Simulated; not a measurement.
# Charge state 0 of O_F in LaOF (P4/nmm)

Aim: the structure, spin and electronic states of O_F in LaOF (P4/nmm) with charge 0. The model is a cell of 72 host atoms with 1 F taken out and 1 O put in.

Method: plane-wave PAW DFT, PBEsol and r2SCAN; relaxation and single points of a defect supercell.

## 1. The structure

The cell holds 72 atoms: 24 La, 25 O and 23 F. Its edges and angles: a = 9.034 Å, b = 11.427 Å, c = 11.556 Å, α = 90.0°, β = 90.0°, γ = 108.4°. It derives from LaOF (space group P4/nmm). Nearest the centre at fractional (0.667, 0.667, 0.500): O72 at 0.00 Å, La39 at 2.60 Å, La60 at 2.60 Å, La59 at 2.60 Å, La38 at 2.60 Å, F67 at 2.86 Å, F33 at 2.86 Å, F69 at 2.86 Å.

Screening for the image-charge correction: ε∞ = (3.78, 3.78, 3.33), ε0 = (17.99, 17.99, 12.96), computed on the host (DFPT, PBEsol, on the r2SCAN cell), and a cell off the functional's own equilibrium shifts the ionic part.

The cell's shortest repeat is 9.0 Å.

Spin is on, and the cell's moment is fixed at 1 μB.

## 2. Relaxation, PBEsol

Each atom starts 0.05 Å or so off its site in a random direction: a symmetric start keeps its symmetry, and would miss off-centre moves and Jahn–Teller distortions. Forces are taken at one point at (¼, ¼, ¼). The electron count is odd, so at least one spin is unpaired; this run locks the moment at 1 μB.

q0_M1.relax/input.yaml reads:

```yaml
crystal:
  lattice:
    - [8.08045284, 4.04022642, 0.0]
    - [-8.08045284, 8.08045284, 0.0]
    - [0.0, 0.0, 11.55571161]
  atoms:
    - { symbol: La, position: [0.16666667, 0.41666667, 0.35805185] }
    - { symbol: La, position: [0.5, 0.25, 0.35805185] }
    - { symbol: La, position: [0.83333333, 0.08333333, 0.35805185] }
    - { symbol: La, position: [0.16666667, 0.16666667, 0.14194815] }
    - { symbol: La, position: [0.5, 0.0, 0.14194815] }
    - { symbol: La, position: [0.83333333, 0.33333333, 0.14194815] }
    - { symbol: O, position: [0.0, 0.0, 0.25] }
    - { symbol: O, position: [0.33333333, 0.33333333, 0.25] }
    - { symbol: O, position: [0.66666667, 0.16666667, 0.25] }
    - { symbol: O, position: [0.0, 0.25, 0.25] }
    - { symbol: O, position: [0.33333333, 0.08333333, 0.25] }
    - { symbol: O, position: [0.66666667, 0.41666667, 0.25] }
    - { symbol: F, position: [0.0, 0.25, 0.0] }
    - { symbol: F, position: [0.33333333, 0.08333333, 0.0] }
    - { symbol: F, position: [0.66666667, 0.41666667, 0.0] }
    - { symbol: F, position: [0.0, 0.0, 0.0] }
    - { symbol: F, position: [0.33333333, 0.33333333, 0.0] }
    - { symbol: F, position: [0.66666667, 0.16666667, 0.0] }
    - { symbol: La, position: [0.16666667, 0.41666667, 0.85805185] }
    - { symbol: La, position: [0.5, 0.25, 0.85805185] }
    - { symbol: La, position: [0.83333333, 0.08333333, 0.85805185] }
    - { symbol: La, position: [0.16666667, 0.16666667, 0.64194815] }
    - { symbol: La, position: [0.5, 0.0, 0.64194815] }
    - { symbol: La, position: [0.83333333, 0.33333333, 0.64194815] }
    - { symbol: O, position: [0.0, 0.0, 0.75] }
    - { symbol: O, position: [0.33333333, 0.33333333, 0.75] }
    - { symbol: O, position: [0.66666667, 0.16666667, 0.75] }
    - { symbol: O, position: [0.0, 0.25, 0.75] }
    - { symbol: O, position: [0.33333333, 0.08333333, 0.75] }
    - { symbol: O, position: [0.66666667, 0.41666667, 0.75] }
    - { symbol: F, position: [0.0, 0.25, 0.5] }
    - { symbol: F, position: [0.33333333, 0.08333333, 0.5] }
    - { symbol: F, position: [0.66666667, 0.41666667, 0.5] }
    - { symbol: F, position: [0.0, 0.0, 0.5] }
    - { symbol: F, position: [0.33333333, 0.33333333, 0.5] }
    - { symbol: F, position: [0.66666667, 0.16666667, 0.5] }
    - { symbol: La, position: [0.16666667, 0.91666667, 0.35805185] }
    - { symbol: La, position: [0.5, 0.75, 0.35805185] }
    - { symbol: La, position: [0.83333333, 0.58333333, 0.35805185] }
    - { symbol: La, position: [0.16666667, 0.66666667, 0.14194815] }
    - { symbol: La, position: [0.5, 0.5, 0.14194815] }
    - { symbol: La, position: [0.83333333, 0.83333333, 0.14194815] }
    - { symbol: O, position: [0.0, 0.5, 0.25] }
    - { symbol: O, position: [0.33333333, 0.83333333, 0.25] }
    - { symbol: O, position: [0.66666667, 0.66666667, 0.25] }
    - { symbol: O, position: [0.0, 0.75, 0.25] }
    - { symbol: O, position: [0.33333333, 0.58333333, 0.25] }
    - { symbol: O, position: [0.66666667, 0.91666667, 0.25] }
    - { symbol: F, position: [0.0, 0.75, 0.0] }
    - { symbol: F, position: [0.33333333, 0.58333333, 0.0] }
    - { symbol: F, position: [0.66666667, 0.91666667, 0.0] }
    - { symbol: F, position: [0.0, 0.5, 0.0] }
    - { symbol: F, position: [0.33333333, 0.83333333, 0.0] }
    - { symbol: F, position: [0.66666667, 0.66666667, 0.0] }
    - { symbol: La, position: [0.16666667, 0.91666667, 0.85805185] }
    - { symbol: La, position: [0.5, 0.75, 0.85805185] }
    - { symbol: La, position: [0.83333333, 0.58333333, 0.85805185] }
    - { symbol: La, position: [0.16666667, 0.66666667, 0.64194815] }
    - { symbol: La, position: [0.5, 0.5, 0.64194815] }
    - { symbol: La, position: [0.83333333, 0.83333333, 0.64194815] }
    - { symbol: O, position: [0.0, 0.5, 0.75] }
    - { symbol: O, position: [0.33333333, 0.83333333, 0.75] }
    - { symbol: O, position: [0.66666667, 0.66666667, 0.75] }
    - { symbol: O, position: [0.0, 0.75, 0.75] }
    - { symbol: O, position: [0.33333333, 0.58333333, 0.75] }
    - { symbol: O, position: [0.66666667, 0.91666667, 0.75] }
    - { symbol: F, position: [0.0, 0.75, 0.5] }
    - { symbol: F, position: [0.33333333, 0.58333333, 0.5] }
    - { symbol: F, position: [0.66666667, 0.91666667, 0.5] }
    - { symbol: F, position: [0.0, 0.5, 0.5] }
    - { symbol: F, position: [0.33333333, 0.83333333, 0.5] }
    - { symbol: O, position: [0.66666667, 0.66666667, 0.5] }
  host:
    repeats: [1, 2, 2]
    atoms:
      - { symbol: La, position: [0.16666667, 0.83333333, 0.71610369] }
      - { symbol: La, position: [0.5, 0.5, 0.71610369] }
      # ... 16 more atoms of the perfect host
basis:
  ecutwfc: 420
  xc_grid: 2
hamiltonian:
  xc: pbesol
kpoints:
  mp_grid: { grid: [1, 1, 1], shift: [0.25, 0.25, 0.25] }
magnetization:
  spin_polarized: true
  initial_magnetization: 1
  spin_locking: { lock_magnetization: hard }
scf:
  occupations: { method: fixed }
  max_iter: 60
output:
  forces: true
  charged_corrections:
    epsilon: [3.78, 3.78, 3.33]
    static_epsilon: [17.99, 17.99, 12.96]
    defect_position: [0.666667, 0.666667, 0.5]
relax:
  f_tol: 0.02
  max_steps: 80
  random_displacement: { amplitude: 0.05, seed: 6378 }
checkpoint:
  write: "../q0_M1.relax.run"
  compress: false
  write_wavefunctions: true
  write_every: 100000
```

Command:

```console
dft run input.yaml --threads 4 --pin off --max-ram 7536MiB --backend cpu --events-out ev --progress --plain --runs-dir out
```

Numbers of over 12 decimals in the logs are rounded to 6 here.

The program printed:

```text
[... repeated set-up lines and file paths are left out, and long positions are rounded to six places ...]
Engine: dft, aarch64-unknown-linux-gnu
Pseudopotentials: kind: paw
Pseudopotential: La, paw, valence charge 11, recommended cutoff 420 eV (normal), La.paw
Pseudopotential: O, paw, valence charge 6, recommended cutoff 420 eV (normal), O.paw
Pseudopotential: F, paw, valence charge 7, recommended cutoff 420 eV (normal), F.paw
Functional definition: PBEsol
  exchange = pbesol_x
  correlation = pbesol_c
Crystal: 72 atoms, lattice volume = 1131.773 Å³
Basis set: ecut = 420 eV, 22109 PW (Γ), exchange–correlation on 128×160×160 points (8 copies of the dense FFT grid, shifted against one another)
Bands: 360, of which v1, the nominal top of the filled ones, is band 288 counted from 1 (287 counted from 0)
Symmetry: 1 space group operations
k-points: 1
Non-local potential: La, projectors of the file, l = 0: 3, l = 1: 2, l = 2: 2, l = 3: 3
Non-local potential: O, projectors of the file, l = 0: 2, l = 1: 2, l = 2: 1
Non-local potential: F, projectors of the file, l = 0: 2, l = 1: 2, l = 2: 1
PAW form: soft (Blöchl's): semilocal exchange-correlation on the pseudo side does not see the compensation charge
PAW frozen core: La, regenerated for the run's functional, and the local potential with it (the file was generated under x = pbe(κ = 0.804, μ = 0.219515), c = pbe(β = 0.066725))
PAW frozen core: O, regenerated for the run's functional, and the local potential with it (the file was generated under x = pbe(κ = 0.804, μ = 0.219515), c = pbe(β = 0.066725))
PAW frozen core: F, regenerated for the run's functional, and the local potential with it (the file was generated under x = pbe(κ = 0.804, μ = 0.219515), c = pbe(β = 0.066725))
PAW one-centre angular grid: La, 590 points (default); XC on 64 Gauss nodes
PAW one-centre angular grid: O, 110 points (default); XC on 64 Gauss nodes
PAW one-centre angular grid: F, 110 points (default); XC on 64 Gauss nodes
Initial density: superposition of atomic densities (chi_scale 0.1, normalization cell, long waves kept (reshape's long-wave potential 0.28 eV rms))
Starting moments: Σ|m| = 1 μB on 72 of 72 sites
Initial wavefunctions: pseudopotential atomic-orbital guess
Functional: x = pbesol(κ = 0.804, μ = 0.123457), c = pbesol(β = 0.046)
SCF iter   1: F=—  HF=-180648.638113 eV  |F-HF|=—  |Δ(HF+E_count)|=         —  Δρ=2.65e-1 (↑2.65e-1 ↓2.61e-1)  dr2=5.64e3  dr2_m=1.12e-1  M=1.000 μB ∫|m|=1.053 μB  β_m=0.30  ethr=3.10e-3  ⟨swp⟩=3.0  Hψ=2540  notcnv=0  defer=104
preconditioner: auto → Resta (q_TF=auto, 2.437 Å⁻¹)  ε∞=6.6  [insulator: Δε(μ)=0.013 eV  Ē_g=10.714 eV  n_scr=286 (ndim 8)  ℏωp=25.3 eV  f_vac=0.000  ε∞_Penn≈6.6]
spin=Collinear: Resta preconditioning applied to the charge; magnetization (m = ρ↑ − ρ↓) channel mixes plain (no charge-response kernel on spin).
SCF iter   2: F=—  HF=-180563.539330 eV  |F-HF|=—  |Δ(HF+E_count)|=    8.51e1  Δρ=8.40e-2 (↑8.27e-2 ↓8.40e-2)  dr2=2.87e2  dr2_m=7.18e-1  M=1.000 μB ∫|m|=1.050 μB  β_m=0.27  ethr=3.10e-3  ⟨swp⟩=14.0  Hψ=3860  notcnv=0  defer=141
SCF iter   3: F=—  HF=-180508.628857 eV  |F-HF|=—  |Δ(HF+E_count)|=    5.49e1  Δρ=5.26e-2 (↑5.16e-2 ↓5.26e-2)  dr2=1.42e2  dr2_m=5.91e-1  M=1.000 μB ∫|m|=1.080 μB  β_m=0.64  ethr=3.10e-3  ⟨swp⟩=6.5  Hψ=1384  notcnv=0  defer=136
SCF iter   4: F=—  HF=-180453.246810 eV  |F-HF|=—  |Δ(HF+E_count)|=    5.54e1  Δρ=1.44e-2 (↑1.43e-2 ↓1.44e-2)  dr2=1.43e1  dr2_m=1.34e-2  M=1.000 μB ∫|m|=1.073 μB  β_m=0.68  ethr=3.10e-3  ⟨swp⟩=7.0  Hψ=1898  notcnv=0  defer=142
SCF iter   5: F=—  HF=-180449.598119 eV  |F-HF|=—  |Δ(HF+E_count)|=    3.65e0  Δρ=1.85e-2 (↑5.72e-3 ↓1.85e-2)  dr2=7.05e0  dr2_m=7.53e-1  M=1.000 μB ∫|m|=1.193 μB  β_m=0.76  ethr=2.49e-3  ⟨swp⟩=9.5  Hψ=1937  notcnv=0  defer=132
SCF iter   6: F=—  HF=-180449.726304 eV  |F-HF|=—  |Δ(HF+E_count)|=   1.28e-1  Δρ=1.20e-2 (↑8.03e-3 ↓1.20e-2)  dr2=5.44e0  dr2_m=8.49e-2  M=1.000 μB ∫|m|=1.133 μB  β_m=0.63  ethr=1.23e-3  ⟨swp⟩=7.5  Hψ=1294  notcnv=0  defer=140
SCF iter   7: F=—  HF=-180449.159103 eV  |F-HF|=—  |Δ(HF+E_count)|=   5.67e-1  Δρ=5.49e-3 (↑3.95e-3 ↓5.49e-3)  dr2=1.33e0  dr2_m=5.21e-2  M=1.000 μB ∫|m|=1.135 μB  β_m=0.64  ethr=9.46e-4  ⟨swp⟩=4.0  Hψ=1243  notcnv=0  defer=140
SCF iter   8: F=—  HF=-180449.076742 eV  |F-HF|=—  |Δ(HF+E_count)|=   8.24e-2  Δρ=4.19e-3 (↑3.13e-3 ↓4.19e-3)  dr2=8.68e-1  dr2_m=1.59e-2  M=1.000 μB ∫|m|=1.128 μB  β_m=0.56  ethr=2.31e-4  ⟨swp⟩=6.0  Hψ=688  notcnv=0  defer=141
SCF iter   9: F=—  HF=-180449.024860 eV  |F-HF|=—  |Δ(HF+E_count)|=   5.19e-2  Δρ=3.66e-3 (↑2.43e-3 ↓3.66e-3)  dr2=7.33e-1  dr2_m=1.86e-2  M=1.000 μB ∫|m|=1.137 μB  β_m=0.50  ethr=1.51e-4  ⟨swp⟩=4.5  Hψ=891  notcnv=0  defer=142
SCF iter  10: F=—  HF=-180448.900326 eV  |F-HF|=—  |Δ(HF+E_count)|=   1.25e-1  Δρ=4.52e-3 (↑7.62e-4 ↓4.52e-3)  dr2=3.06e-1  dr2_m=5.64e-2  M=1.000 μB ∫|m|=1.154 μB  β_m=0.63  ethr=1.28e-4  ⟨swp⟩=7.5  Hψ=1624  notcnv=0  defer=142
SCF iter  11: F=—  HF=-180448.881933 eV  |F-HF|=—  |Δ(HF+E_count)|=   1.84e-2  Δρ=2.49e-3 (↑6.06e-4 ↓2.49e-3)  dr2=1.25e-1  dr2_m=1.63e-2  M=1.000 μB ∫|m|=1.144 μB  β_m=0.69  ethr=5.33e-5  ⟨swp⟩=5.0  Hψ=1004  notcnv=0  defer=141
SCF iter  12: F=—  HF=-180448.873235 eV  |F-HF|=—  |Δ(HF+E_count)|=   8.70e-3  Δρ=1.29e-3 (↑4.49e-4 ↓1.29e-3)  dr2=3.96e-2  dr2_m=3.36e-3  M=1.000 μB ∫|m|=1.135 μB  β_m=0.58  ethr=2.17e-5  ⟨swp⟩=4.5  Hψ=862  notcnv=0  defer=141
SCF iter  13: F=—  HF=-180448.869348 eV  |F-HF|=—  |Δ(HF+E_count)|=   3.89e-3  Δρ=3.84e-4 (↑1.32e-4 ↓3.84e-4)  dr2=3.80e-3  dr2_m=3.70e-4  M=1.000 μB ∫|m|=1.131 μB  β_m=0.73  ethr=6.89e-6  ⟨swp⟩=5.0  Hψ=897  notcnv=0  defer=142
SCF iter  14: F=—  HF=-180448.869590 eV  |F-HF|=—  |Δ(HF+E_count)|=   2.42e-4  Δρ=1.97e-4 (↑1.46e-4 ↓1.97e-4)  dr2=1.41e-3  dr2_m=3.64e-5  M=1.000 μB ∫|m|=1.129 μB  β_m=0.64  ethr=6.61e-7  ⟨swp⟩=3.5  Hψ=1254  notcnv=0  defer=141
SCF iter  15: F=—  HF=-180448.869440 eV  |F-HF|=—  |Δ(HF+E_count)|=   1.50e-4  Δρ=1.38e-4 (↑4.33e-5 ↓1.38e-4)  dr2=2.56e-4  dr2_m=6.07e-5  M=1.000 μB ∫|m|=1.129 μB  β_m=0.69  ethr=2.45e-7  ⟨swp⟩=2.0  Hψ=1066  notcnv=0  defer=141
SCF iter  16: F=—  HF=-180448.869449 eV  |F-HF|=—  |Δ(HF+E_count)|=   8.28e-6  Δρ=8.15e-5 (↑3.15e-5 ↓8.15e-5)  dr2=9.40e-5  dr2_m=1.58e-5  M=1.000 μB ∫|m|=1.129 μB  β_m=0.70  ethr=4.45e-8  ⟨swp⟩=2.0  Hψ=1045  notcnv=0  defer=141
SCF iter  17: F=—  HF=-180448.869448 eV  |F-HF|=—  |Δ(HF+E_count)|=   9.57e-7  Δρ=3.52e-5 (↑2.07e-5 ↓3.52e-5)  dr2=2.67e-5  dr2_m=2.29e-6  M=1.000 μB ∫|m|=1.129 μB  β_m=0.65  ethr=1.63e-8  ⟨swp⟩=2.0  Hψ=1119  notcnv=0  defer=141
SCF iter  18: F=—  HF=-180448.869447 eV  |F-HF|=—  |Δ(HF+E_count)|=   1.10e-6  Δρ=3.11e-5 (↑7.91e-6 ↓3.11e-5)  dr2=1.60e-5  dr2_m=2.37e-6  M=1.000 μB ∫|m|=1.129 μB  β_m=0.68  ethr=1.74e-9  ⟨swp⟩=4.0  Hψ=1942  notcnv=0
SCF iter  19: F=—  HF=-180448.869446 eV  |F-HF|=—  |Δ(HF+E_count)|=   7.62e-7  Δρ=1.13e-5 (↑4.61e-6 ↓1.13e-5)  dr2=1.79e-6  dr2_m=3.31e-7  M=1.000 μB ∫|m|=1.129 μB  β_m=0.74  ethr=1.74e-9  ⟨swp⟩=4.0  Hψ=1684  notcnv=0
SCF iter  20: F=—  HF=-180448.869446 eV  |F-HF|=—  |Δ(HF+E_count)|=   2.14e-7  Δρ=1.37e-5 (↑3.99e-6 ↓1.37e-5)  dr2=3.70e-6  dr2_m=3.69e-7  M=1.000 μB ∫|m|=1.129 μB  β_m=0.59  ethr=3.12e-10  ⟨swp⟩=3.0  Hψ=1420  notcnv=0
SCF iter  21: F=-180448.869446 eV  HF=-180448.869446 eV  |F-HF|=2.15e-7  |Δ(HF+E_count)|=   2.58e-7  Δρ=2.88e-6 (↑1.84e-6 ↓2.88e-6)  dr2=3.10e-7  dr2_m=1.14e-8  M=1.000 μB ∫|m|=1.129 μB  ethr=3.12e-10  ⟨swp⟩=3.0  Hψ=1370  notcnv=0
SCF 1 converged in 21 iterations: F = -180448.869446 eV  dr2 = 3.10e-7
  greatest PAW one-centre occupation: 0.973 electrons in one spin orbital (limit 2), on the La atom at site 59 (counted from 0), in its partial waves of l = 0
relax step   1: F+E_penalty+E_count = -180448.86944552 eV  Δ(F+E_penalty+E_count) = +0.000e0 eV  max|allowed force component| = 8.219e-1 eV/Å  Δτ_max = 0.0000 Å  (21 SCF iters, dr2 threshold 1.00e-5 eV, accepted)
[... the SCF cycles and remarks between the steps are left out from here to the last step ...]
relax step   2: F+E_penalty+E_count = -180447.97121886 eV  Δ(F+E_penalty+E_count) = +8.982e-1 eV  max|allowed force component| = 1.424e0 eV/Å  Δτ_max = 0.1947 Å  (15 SCF iters, dr2 threshold 4.22e-5 eV, rejected (line search))
relax step   3: F+E_penalty+E_count = -180449.63718068 eV  Δ(F+E_penalty+E_count) = -7.677e-1 eV  max|allowed force component| = 1.491e-1 eV/Å  Δτ_max = 0.0974 Å  (17 SCF iters, accepted)
relax step   4: F+E_penalty+E_count = -180449.63654812 eV  Δ(F+E_penalty+E_count) = +6.326e-4 eV  max|allowed force component| = 3.457e-1 eV/Å  Δτ_max = 0.1000 Å  (14 SCF iters, dr2 threshold 1.39e-6 eV, rejected (line search))
relax step   5: F+E_penalty+E_count = -180449.65569882 eV  Δ(F+E_penalty+E_count) = -1.852e-2 eV  max|allowed force component| = 1.215e-1 eV/Å  Δτ_max = 0.0306 Å  (16 SCF iters, accepted)
relax step   6: F+E_penalty+E_count = -180449.65947690 eV  Δ(F+E_penalty+E_count) = -3.778e-3 eV  max|allowed force component| = 1.958e-2 eV/Å  Δτ_max = 0.0093 Å  (10 SCF iters, dr2 threshold 9.23e-7 eV, accepted)
iter 1 solved again at ethr=2.15e-11 eV; its pass at ethr=3.10e-3 eV (dr2=1.23e-7 eV) is discarded
SCF iter   1: F=—  HF=-180449.659477 eV  |F-HF|=—  |Δ(HF+E_count)|=         —  Δρ=2.13e-6 (↑1.29e-6 ↓2.13e-6)  dr2=1.23e-7  dr2_m=4.89e-9  M=1.000 μB ∫|m|=1.131 μB  β_m=0.30  ethr=2.15e-11  ⟨swp⟩=1.0  Hψ=1748  notcnv=0  defer=118
iter 2 did not close the SCF: its close was put off for a magnetic moment that had not settled (scf_convergence_deferred on its scf_iter line)
SCF iter   2: F=-180449.659477 eV  HF=-180449.659477 eV  |F-HF|=1.91e-8  |Δ(HF+E_count)|=    0.00e0  Δρ=8.56e-7 (↑6.58e-7 ↓8.56e-7)  dr2=2.35e-8  dr2_m=1.01e-9  M=1.000 μB ∫|m|=1.131 μB  β_m=0.32  ethr=1.74e-11  ⟨swp⟩=2.0  Hψ=1994  notcnv=0
SCF iter   3: F=-180449.659477 eV  HF=-180449.659477 eV  |F-HF|=1.26e-8  |Δ(HF+E_count)|=   9.23e-9  Δρ=6.71e-7 (↑5.13e-7 ↓6.71e-7)  dr2=1.61e-8  dr2_m=5.20e-10  M=1.000 μB ∫|m|=1.131 μB  ethr=4.08e-12  ⟨swp⟩=1.0  Hψ=1624  notcnv=0
SCF 7 converged in 3 iterations: F = -180449.659477 eV  dr2 = 1.61e-8
relax step   7: F+E_penalty+E_count = -180449.65947698 eV  Δ(F+E_penalty+E_count) = -7.456e-8 eV  max|allowed force component| = 1.947e-2 eV/Å  Δτ_max = 0.0000 Å  (3 SCF iters, accepted)
NSCF: frozen V_eff on 1 k-points
the band table was solved once a step of the walk had ended and its energy, with any forces and stress, was formed, with the checks that follow a solve (3800 applications of the Hamiltonian). They found nothing against the state; [...]
SCF converged after 3 iterations
Magnetization: 1.0000 μB (288.0000 up, 287.0000 down)
Absolute magnetization: 1.1357 μB (∫|ρ↑−ρ↓|, with the PAW one-centre terms)
Spin contamination: 0.0014 ħ² per cell (⟨S²⟩ above its minimum at these occupations)
Per-site moments (μB) at R_I (Å): [(0.000344672, 0.973147), (0.000466065, 0.976884), (0.000366774, 0.977144), [... 69 left out ...]
Free energy (F): -180449.659477 eV
Harris-Foulkes:  -180449.659477 eV  (|F-HF|=1.26e-8)
Internal energy: -180449.659477 eV  (E = F + TS)
E sigma→0 (E₀):  -180449.659477 eV
Fermi energy:    8.208480 (↑ 8.171240, ↓ 8.208480) eV
--- Per-component energies (eV) ---
  E_band       = -992.909432
  E_kinetic    = 13759.828831
  E_local      = -28920.685620  (includes V_loc(G=0)·N_el)
  E_nonlocal   = 5255.499972
  E_hartree    = 10574.007476
  E_xc         = -6985.015211
  E_vxc        = -8248.592742  (∫ρ·V_xc dr)
  E_paw        = -136166.571467  (= ΣΔE_a)
  E_vpaw       = -3987.082137  (= ΣTr[D̂ρ^β])
  E_aug_tail   = 0.107419  (compensation charges beyond the density's cutoff)
  E_ewald      = -37972.757481
  E_core_change = 5.926605  (= ΣΔE_core)
  E_smearing   = -0.000000  (= −TS)
  E_closure    = 0.000000  (closes the sum)
  Σ components = -180449.659477   (vs F -180449.659477, Δ=0.00e0)
--- Forces (eV/Å), atoms counted from 1 ---
  atom   1  La     0.00145569    -0.00036224     0.01283826
  atom   2  La     0.00704507    -0.01760441     0.00134041
  [... 30 atoms left out ...]
  atom  33  F      0.00379123     0.00080844    -0.00474400
  [... 4 atoms left out ...]
  atom  38  La    -0.01529692     0.00252782    -0.00338424
  atom  39  La    -0.00822936     0.00375633     0.01927380
  [... 19 atoms left out ...]
  atom  59  La    -0.01067557     0.00265044     0.00504713
  atom  60  La     0.00324784     0.00890761     0.00347933
  [... 2 atoms left out ...]
  atom  63  O      0.00467027    -0.00667376    -0.00828690
  [... 3 atoms left out ...]
  atom  67  F      0.00221685    -0.00266665    -0.00280292
  atom  68  F     -0.00313156    -0.00211063    -0.00159099
  atom  69  F     -0.00340540     0.00218402    -0.00061831
  [... 2 atoms left out ...]
  atom  72  O      0.00920454    -0.00875046    -0.01325024
  max |Σ_I F_I| component: 4.39e-5 eV/Å
--- Band table (eV) ---
  k-point 0 ↑: bands = ["-21.3591", "-21.3127", "-21.2970", "-21.2809", [... 352 left out ...] "13.7208", "13.7225", "13.7256", "13.7284"]
  k-point 0 ↓: bands = ["-21.3580", "-21.3114", "-21.2963", "-21.2800", [... 352 left out ...] "13.7218", "13.7234", "13.7264", "13.7294"]
--- Relaxed structure (7 steps of the walk, 5 accepted, 0 SCFs on fresh bases) ---
  F+E_penalty+E_count = -180449.65947698 eV   max|allowed force component| = 1.947e-2 eV/Å
  atoms:
    - { symbol: La, position: [0.166227, 0.416990, 0.358215] }
    - { symbol: La, position: [0.500475, 0.250407, 0.357875] }
    [... 30 atoms left out ...]
    - { symbol: F, position: [0.666675, 0.411227, 0.500257] }
    [... 4 atoms left out ...]
    - { symbol: La, position: [0.506904, 0.747400, 0.364563] }
    - { symbol: La, position: [0.828171, 0.586767, 0.364333] }
    [... 19 atoms left out ...]
    - { symbol: La, position: [0.507487, 0.507081, 0.635714] }
    - { symbol: La, position: [0.827124, 0.826874, 0.635692] }
    [... 2 atoms left out ...]
    - { symbol: O, position: [0.667448, 0.667128, 0.754389] }
    [... 3 atoms left out ...]
    - { symbol: F, position: [0.009006, 0.752621, 0.500192] }
    - { symbol: F, position: [0.325726, 0.581377, 0.500185] }
    - { symbol: F, position: [0.667949, 0.922927, 0.500024] }
    [... 2 atoms left out ...]
    - { symbol: O, position: [0.667540, 0.667505, 0.503884] }
```

The job ended after 8 min (4 threads of Arm Neoverse V2, shared host; peak memory 4.3 GiB; 31 min of CPU time).

(Continued in part 2 of 3.)

[Logs are printed without paths, hosts, clocks, repeated set-up lines and the standing remarks that a program may print on its own settings, such as how far it seeks lower states.]

[Hosts, paths, dates, database ids (printed as entryN), source tags and the programs' standing remarks are cut or masked in the printed files.]

[A defect's name tells the site on which it was built; relaxed atoms can leave that site.]

[For some hosts the program warned that the k-mesh of the response run may be too coarse for force constants and the static dielectric constant; such warnings are not shown here.]
